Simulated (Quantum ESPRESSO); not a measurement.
# Energy-loss spectra of MgI2 at finite momentum

What would EELS show for MgI2 at finite q? The cell comes from an older database entry, whose edges can differ from later determinations, mostly by under a per cent.

Main program and level: Quantum ESPRESSO 7.5; DFT, PBE, plane waves with norm-conserving potentials (PseudoDojo), scalar-relativistic, Liouville-Lanczos linear response at finite momentum transfer.

The database entry behind the starting cell has ideal inner coordinates that were not refined, so it need not match the best structure at ambient conditions.

## (1) Starting point

Symmetry: P-3m1, No. 164, trigonal system. The conventional cell has a = 4.140 Å, b = 4.140 Å, c = 6.880 Å, α = 90.00°, β = 90.00°, γ = 120.00°. Nearest to I lie 3 Mg at 2.94 Å. Nearest to Mg lie 6 I at 2.94 Å. Farther neighbours and most contacts between anions are not listed.

## (2) Ground state

The self-consistent density comes first; it also tells whether there is a gap, which decides the occupations and the need for a Drude term.

This step: DFT, PBE, plane waves with norm-conserving potentials (PseudoDojo), scalar-relativistic, ground state (Quantum ESPRESSO 7.5).

File scf.in:

```
&control
  calculation = 'scf'
  prefix = 'x'
  outdir = './tmp'
  pseudo_dir = './'
  verbosity = 'high'
/
&system
  ibrav = 0
  nat = 3
  ntyp = 2
  ecutwfc = 90
  occupations = 'smearing'
  smearing = 'fd'
  degauss = 0.003675
  nbnd = 16
/
&electrons
  conv_thr = 1e-09
  electron_maxstep = 100
/
ATOMIC_SPECIES
  I 1.0 I.upf
  Mg 1.0 Mg.upf
CELL_PARAMETERS angstrom
  4.140000000019 0.000000000000 0.000000000000
  -2.070000000009 3.585345171684 0.000000000000
  0.000000000000 0.000000000000 6.880000000000
ATOMIC_POSITIONS crystal
  I 0.666666666667 0.333333333333 0.750000000000
  I 0.333333333333 0.666666666667 0.250000000000
  Mg 0.000000000000 0.000000000000 0.000000000000
K_POINTS automatic
  6 6 4 0 0 0
```

Launch:

```console
$ mpirun -n 4 pw.x -nk 4 -in scf.in
```

Output:

```text
for quantum simulation of materials; please cite

     using ibrav=0 with symmetry is DISCOURAGED, use correct ibrav instead

     G-vector sticks info
     --------------------
     sticks:   dense  smooth     PW     G-vecs:    dense   smooth      PW
     Sum        1519    1519    433                79489    79489   11885

     Using Slab Decomposition

     bravais-lattice index     =            0
     lattice parameter (alat)  =       7.8235  a.u.
[...]
hartree contribution      =      61.66554858 Ry
     xc contribution           =     -31.82288150 Ry
     ewald contribution        =     -82.29208116 Ry

     convergence has been achieved in   8 iterations

     XML data file, charge density, pseudopotentials, collected wavefunctions

                                        0.00s GPU  (     253 calls)

=------------------------------------------------------------------------------=
   JOB DONE.
=------------------------------------------------------------------------------=
[key lines of the parts left out:]
!    total energy              =    -170.77289583 Ry
the Fermi energy is     5.0370 ev
```

The job ended after 12 s (4 MPI ranks of Arm Neoverse V2, shared host; peak memory 0.13 GiB).

This step gave:

```
total energy           : -170.8 Ry
gap on the k-mesh      : 3.489 eV
direct gap on the mesh : 3.631 eV
```

There is a gap, 3.49 eV on this mesh (points off the mesh can give less).

## (3) Ground state with the final occupations

With the gap or the metal settled, the ground state is repeated with the fitting occupations, and the later steps take its density.

scf.in, as its differences from that of step 2:

```diff
@@ -12,6 +12,3 @@
   ecutwfc = 90
-  occupations = 'smearing'
-  smearing = 'fd'
-  degauss = 0.003675
-  nbnd = 16
+  occupations = 'fixed'
 /
```

Launch:

```console
$ mpirun -n 4 pw.x -nk 4 -in scf.in
```

Output:

```text
[banner, memory and clock lines left out]

     using ibrav=0 with symmetry is DISCOURAGED, use correct ibrav instead

     G-vector sticks info

     bravais-lattice index     =            0
     lattice parameter (alat)  =       7.8235  a.u.
     unit-cell volume          =     689.1541 (a.u.)^3
     number of atoms/cell      =            3
     number of atomic types    =            2
     number of electrons       =        24.00
     number of Kohn-Sham states=           12
[...]
!    total energy              =    -170.77289583 Ry
     estimated scf accuracy    <          9.0E-10 Ry

     The total energy is the sum of the following terms:
     one-electron contribution =    -118.32359298 Ry
     hartree contribution      =      61.66564971 Ry
     xc contribution           =     -31.82287140 Ry
     ewald contribution        =     -82.29208116 Ry

     convergence has been achieved in   9 iterations

     XML data file, charge density, pseudopotentials, collected wavefunctions

                                        0.00s GPU  (     233 calls)
```

Wall time 11 s (4 MPI ranks); peak memory 0.12 GiB.

## (4) Loss function, TDDFT

The inverse dielectric function at finite momentum is what electrons and inelastic X-rays measure.

This step: DFT, PBE, plane waves with norm-conserving potentials (PseudoDojo), scalar-relativistic, Liouville-Lanczos linear response at finite momentum transfer (Quantum ESPRESSO 7.5).

File eels.in:

```
&lr_input
  prefix = 'x'
  outdir = './tmp'
  restart = .false.
/
&lr_control
  calculator = 'lanczos'
  itermax = 300
  q1 = 0.19767
  q2 = 0.0
  q3 = 0.0
  approximation = 'TDDFT'
  pseudo_hermitian = .true.
/
```

File spectrum.in:

```
&lr_input
  prefix = 'x'
  outdir = './tmp'
  eels = .true.
  itermax0 = 300
  itermax = 20000
  extrapolation = 'osc'
  epsil = 0.02205
  units = 1
  start = 0.0
  end = 40
  increment = 0.08
/
```

Launch:

```console
$ mpirun -n 4 turbo_eels.x -nk 4 -in eels.in
$ turbo_spectrum.x -in spectrum.in
```

Output:

```text
[banner, memory and clock lines left out]

     IMPORTANT: XC functional enforced from input :
     Exchange-correlation= PBE
                           (   1   4   3   4   0   0   0)
     Any further DFT definition will be discarded

     G-vector sticks info

     I. Timrov, N. Vast, R. Gebauer, and S. Baroni,
     Electron energy loss and inelastic x-ray scattering cross sections
     from time-dependent density-functional perturbation theory
     Phys. Rev. B 88, 064301 (2013); ibid. 91, 139901 (2015).

     I. Timrov, N. Vast, R. Gebauer, and S. Baroni,
     to time-dependent density-functional perturbation theory
     Comp. Phys. Commun. 196, 460 (2015).

     O. Motornyi, N. Vast, I. Timrov, O. Baseggio, S. Baroni, and A. Dal Corso
     Electron energy loss spectroscopy of bulk gold with ultrasoft
     pseudopotentials and the Liouville-Lanczos method
     Phys. Rev. B  102, 035156 (2020).

     Using the TDDFT approximation

     Transferred momentum: q = (   0.19767   0.00000   0.00000  ) in units 2*pi/a

     G-vector sticks info

     bravais-lattice index     =            0
     lattice parameter (alat)  =       7.8235  a.u.
     unit-cell volume          =     689.1541 (a.u.)^3
     number of atoms/cell      =            3
     number of atomic types    =            2
     number of electrons       =        24.00
     number of Kohn-Sham states=           12
     kinetic-energy cutoff     =      90.0000  Ry
     charge density cutoff     =     360.0000  Ry
     Exchange-correlation= PBE
                           (   1   4   3   4   0   0   0)

     celldm(1)=   7.823466  celldm(2)=   0.000000  celldm(3)=   0.000000
     celldm(4)=   0.000000  celldm(5)=   0.000000  celldm(6)=   0.000000

     crystal axes: (cart. coord. in units of alat)
               a(1) = (   1.000000   0.000000   0.000000 )
               a(2) = (  -0.500000   0.866025   0.000000 )
               a(3) = (   0.000000   0.000000   1.661836 )

     reciprocal axes: (cart. coord. in units 2 pi/alat)
               b(1) = (  1.000000  0.577350 -0.000000 )
               b(2) = (  0.000000  1.154701  0.000000 )
               b(3) = (  0.000000 -0.000000  0.601744 )

     ./I.upf
     Pseudo is Norm-conserving + core correction, Zval =  7.0
     Generated using ONCVPSP code by D. R. Hamann
     Using radial grid of 1196 points,  6 beta functions with:
                l(1) =   0
                l(2) =   0
                l(3) =   1
                l(4) =   1
                l(5) =   2
                l(6) =   2

     ./Mg.upf
     Pseudo is Norm-conserving, Zval = 10.0
     Generated using ONCVPSP code by D. R. Hamann
     Using radial grid of 1510 points,  4 beta functions with:
                l(1) =   0
                l(2) =   0
                l(3) =   1
                l(4) =   1

     atomic species   valence    mass     pseudopotential
     I                 7.00     1.00000     I ( 1.00)
     Mg               10.00     1.00000     Mg( 1.00)

     12 Sym. Ops., with inversion, found

   Cartesian axes

     site n.     atom                  positions (alat units)
         1        I      tau(   1) = (   0.5000000   0.2886751   1.2463768  )
         2        I      tau(   2) = (  -0.0000000   0.5773503   0.4154589  )
         3        Mg     tau(   3) = (   0.0000000   0.0000000   0.0000000  )

     number of k points=   156

     Number of k-points >= 100: set verbosity='high' to print them.

     Dense  grid:    79489 G-vectors     FFT dimensions: (  48,  48,  80)

     The potential is recalculated from file :

     Starting wfcs are   13 atomic wfcs

     Band Structure Calculation
     Davidson diagonalization with overlap

     ethr =  1.00E-11,  avg # of iterations = 12.2

     End of band structure calculation

     Number of k-points >= 100: set verbosity='high' to print the bands.

     highest occupied level (ev):     3.3643

     XML data file, pseudopotentials, collected wavefunctions

     bravais-lattice index     =            0
     lattice parameter (a_0)   =       7.8235  a.u.
     unit-cell volume          =     689.1541 (a.u.)^3
     number of atoms/cell      =            3
     number of atomic types    =            2
     kinetic-energy cut-off    =      90.0000  Ry
     charge density cut-off    =     360.0000  Ry
     Exchange-correlation= PBE
                           (   1   4   3   4   0   0   0)

     celldm(1)=    7.82347  celldm(2)=    0.00000  celldm(3)=    0.00000
     celldm(4)=    0.00000  celldm(5)=    0.00000  celldm(6)=    0.00000

     crystal axes: (cart. coord. in units of a_0)
               a(1) = (  1.0000  0.0000  0.0000 )
               a(2) = ( -0.5000  0.8660  0.0000 )
               a(3) = (  0.0000  0.0000  1.6618 )

     reciprocal axes: (cart. coord. in units 2 pi/a_0)
               b(1) = (  1.0000  0.5774 -0.0000 )
               b(2) = (  0.0000  1.1547  0.0000 )
               b(3) = (  0.0000 -0.0000  0.6017 )

     Atoms inside the unit cell:

   Cartesian axes

     site n.  atom      mass           positions (a_0 units)
        1     I       1.0000   tau( 1) = (    0.50000    0.28868    1.24638  )
        2     I       1.0000   tau( 2) = (   -0.00000    0.57735    0.41546  )
        3     Mg      1.0000   tau( 3) = (    0.00000    0.00000    0.00000  )

      2 Sym.Ops. (no q -> -q+G )

                                    s                        frac. trans.

      isym =  1     identity

 cryst.   s( 1) = (     1          0          0      )
                  (     0          1          0      )
                  (     0          0          1      )

 cart.    s( 1) = (  1.0000000  0.0000000  0.0000000 )
                  (  0.0000000  1.0000000  0.0000000 )
                  (  0.0000000  0.0000000  1.0000000 )

 cryst.   s( 2) = (     1          0          0      )
                  (    -1         -1          0      )
                  (     0          0         -1      )

 cart.    s( 2) = (  1.0000000 -0.0000000  0.0000000 )
                  (  0.0000000 -1.0000000  0.0000000 )
                  (  0.0000000  0.0000000 -1.0000000 )

     G cutoff =  558.1375  (  79489 G-vectors)     FFT grid: ( 48, 48, 80)
     number of k points=   156
                       cart. coord. in units 2pi/a_0
        k(    1) = (   0.0000000   0.0000000   0.0000000), wk =   0.0138889
        k(    2) = (   0.1976700   0.0000000   0.0000000), wk =   0.0000000
        k(    3) = (   0.0000000   0.0000000   0.1504360), wk =   0.0277778
        k(    4) = (   0.1976700   0.0000000   0.1504360), wk =   0.0000000
        k(    5) = (   0.0000000   0.0000000  -0.3008721), wk =   0.0138889
        k(    6) = (   0.1976700   0.0000000  -0.3008721), wk =   0.0000000
        k(    7) = (   0.0000000   0.1924501   0.0000000), wk =   0.0277778
        k(    8) = (   0.1976700   0.1924501   0.0000000), wk =   0.0000000
        k(    9) = (   0.0000000   0.1924501   0.1504360), wk =   0.0277778
        k(   10) = (   0.1976700   0.1924501   0.1504360), wk =   0.0000000
        k(   11) = (   0.0000000   0.1924501  -0.3008721), wk =   0.0277778
        k(   12) = (   0.1976700   0.1924501  -0.3008721), wk =   0.0000000
        k(   13) = (   0.0000000   0.3849002   0.0000000), wk =   0.0277778
        k(   14) = (   0.1976700   0.3849002   0.0000000), wk =   0.0000000
        k(   15) = (   0.0000000   0.3849002   0.1504360), wk =   0.0277778
        k(   16) = (   0.1976700   0.3849002   0.1504360), wk =   0.0000000
[...]
k(  149) = (  -0.3333333   0.3849002   0.3008721), wk =   0.0277778
        k(  150) = (  -0.1356633   0.3849002   0.3008721), wk =   0.0000000
        k(  151) = (  -0.3333333  -0.5773503   0.0000000), wk =   0.0138889
        k(  152) = (  -0.1356633  -0.5773503   0.0000000), wk =   0.0000000
        k(  153) = (  -0.3333333  -0.5773503  -0.1504360), wk =   0.0277778
        k(  154) = (  -0.1356633  -0.5773503  -0.1504360), wk =   0.0000000
        k(  155) = (  -0.3333333  -0.5773503   0.3008721), wk =   0.0138889
        k(  156) = (  -0.1356633  -0.5773503   0.3008721), wk =   0.0000000

     ./I.upf
     Pseudo is Norm-conserving + core correction, Zval =  7.0
     Generated using ONCVPSP code by D. R. Hamann
     Using radial grid of 1196 points,  6 beta functions with:
                l(1) =   0
                l(2) =   0
                l(3) =   1
                l(4) =   1
                l(5) =   2
                l(6) =   2

     ./Mg.upf
     Pseudo is Norm-conserving, Zval = 10.0
     Generated using ONCVPSP code by D. R. Hamann
     Using radial grid of 1510 points,  4 beta functions with:
                l(1) =   0
                l(2) =   0
                l(3) =   1
                l(4) =   1

     LANCZOS LINEAR-RESPONSE SPECTRUM CALCULATION

     Using the pseudo-Hermitian Lanczos algorithm

     Number of Lanczos iterations =    300

     Lanczos iteration:      1
     alpha(00000001)=  0.000000
     beta (00000001)=  0.599390
     gamma(00000001)=  0.599390
     z1=       1  0.000000000000000E+00  0.000000000000000E+00

     Lanczos iteration:      2
     alpha(00000002)=  0.000000
     beta (00000002)= 11.264653
     gamma(00000002)= 11.264653
     z1=       1  0.532098314462587E-01 -0.170154442647489E-17

     Lanczos iteration:      3
     alpha(00000003)=  0.000000
     beta (00000003)= 29.697544
     gamma(00000003)= 29.697544
     z1=       1  0.000000000000000E+00  0.000000000000000E+00

     Lanczos iteration:      4
     alpha(00000004)=  0.000000
     beta (00000004)= 33.138897
     gamma(00000004)= 33.138897
     z1=       1 -0.476841844625852E-01 -0.513297166334109E-14

     Lanczos iteration:      5
     alpha(00000005)=  0.000000
     beta (00000005)= 48.520408
     gamma(00000005)= 48.520408
     z1=       1  0.000000000000000E+00  0.000000000000000E+00

     Lanczos iteration:      6
     alpha(00000006)=  0.000000
     beta (00000006)= 50.552271
     gamma(00000006)= 50.552271
     z1=       1  0.457675997213090E-01  0.702078159643075E-14

     Lanczos iteration:      7
     alpha(00000007)=  0.000000
     beta (00000007)= 47.503809
     gamma(00000007)= 47.503809
     z1=       1  0.000000000000000E+00  0.000000000000000E+00

     Lanczos iteration:      8
     alpha(00000008)=  0.000000
     beta (00000008)= 41.302144
     gamma(00000008)= 41.302144
     z1=       1 -0.526397690282196E-01 -0.100797058123314E-13

     Lanczos iteration:      9
     alpha(00000009)=  0.000000
     beta (00000009)= 46.427026
     gamma(00000009)= 46.427026
     z1=       1  0.000000000000000E+00  0.000000000000000E+00

     Lanczos iteration:     10
     alpha(00000010)=  0.000000
     beta (00000010)= 47.672616
     gamma(00000010)= 47.672616
     z1=       1  0.512643967463540E-01  0.110565184529970E-13

[... 280 further cycles ...]
     Lanczos iteration:    291
     alpha(00000291)=  0.000000
     beta (00000291)= 47.379791
     gamma(00000291)= 47.379791
     z1=       1  0.000000000000000E+00  0.000000000000000E+00

     Lanczos iteration:    292
     alpha(00000292)=  0.000000
     beta (00000292)= 47.775209
     gamma(00000292)= 47.775209
     z1=       1 -0.797498630808960E-02 -0.228331076027414E-12

     Lanczos iteration:    293
     alpha(00000293)=  0.000000
     beta (00000293)= 47.347093
     gamma(00000293)= 47.347093
     z1=       1  0.000000000000000E+00  0.000000000000000E+00

     Lanczos iteration:    294
     alpha(00000294)=  0.000000
     beta (00000294)= 47.663514
     gamma(00000294)= 47.663514
     z1=       1  0.792204331397416E-02  0.225847416071832E-12

     Lanczos iteration:    295
     alpha(00000295)=  0.000000
     beta (00000295)= 47.331484
     gamma(00000295)= 47.331484
     z1=       1  0.000000000000000E+00  0.000000000000000E+00

     Lanczos iteration:    296
     alpha(00000296)=  0.000000
     beta (00000296)= 47.644278
     gamma(00000296)= 47.644278
     z1=       1 -0.787003349858873E-02 -0.223345534683181E-12

     Lanczos iteration:    297
     alpha(00000297)=  0.000000
     beta (00000297)= 47.380699
     gamma(00000297)= 47.380699
     z1=       1  0.000000000000000E+00  0.000000000000000E+00

     Lanczos iteration:    298
     alpha(00000298)=  0.000000
     beta (00000298)= 47.834183
     gamma(00000298)= 47.834183
     z1=       1  0.779542286358300E-02  0.220160595261837E-12

     Lanczos iteration:    299
     alpha(00000299)=  0.000000
     beta (00000299)= 47.273159
     gamma(00000299)= 47.273159
     z1=       1  0.000000000000000E+00  0.000000000000000E+00

     Lanczos iteration:    300
     alpha(00000300)=  0.000000
     beta (00000300)= 47.835967
     gamma(00000300)= 47.835967
     z1=       1 -0.770370686795143E-02 -0.216441990228176E-12
     End of Lanczos iterations

     Finished linear response calculation...

                                        0.00s GPU  (     150 calls)
                                        0.00s GPU  (    3000 calls)

     US routines

     EELS routines
                                        0.00s GPU  (     150 calls)
```

Run time: 7.7 min. Hardware: 4 MPI ranks; peak memory 0.52 GiB.

Read-outs, printed or worked out from the files:

| Item | Value |
| --- | --- |
| f-sum rule violated by | 30.52 % |
| centre of weight of the strongest loss peak in the window | 16.88 eV |

[end of part 1 of 2]

[Machine, clock, banner and «Message from routine» lines are left out of the logs.]

[Logs are printed without paths, hosts, clocks, repeated set-up lines and the standing remarks that a program may print on its own settings, such as how far it seeks lower states.]

[Hosts, paths, dates, database ids (printed as entryN), source tags and the programs' standing remarks are cut or masked in the printed files.]
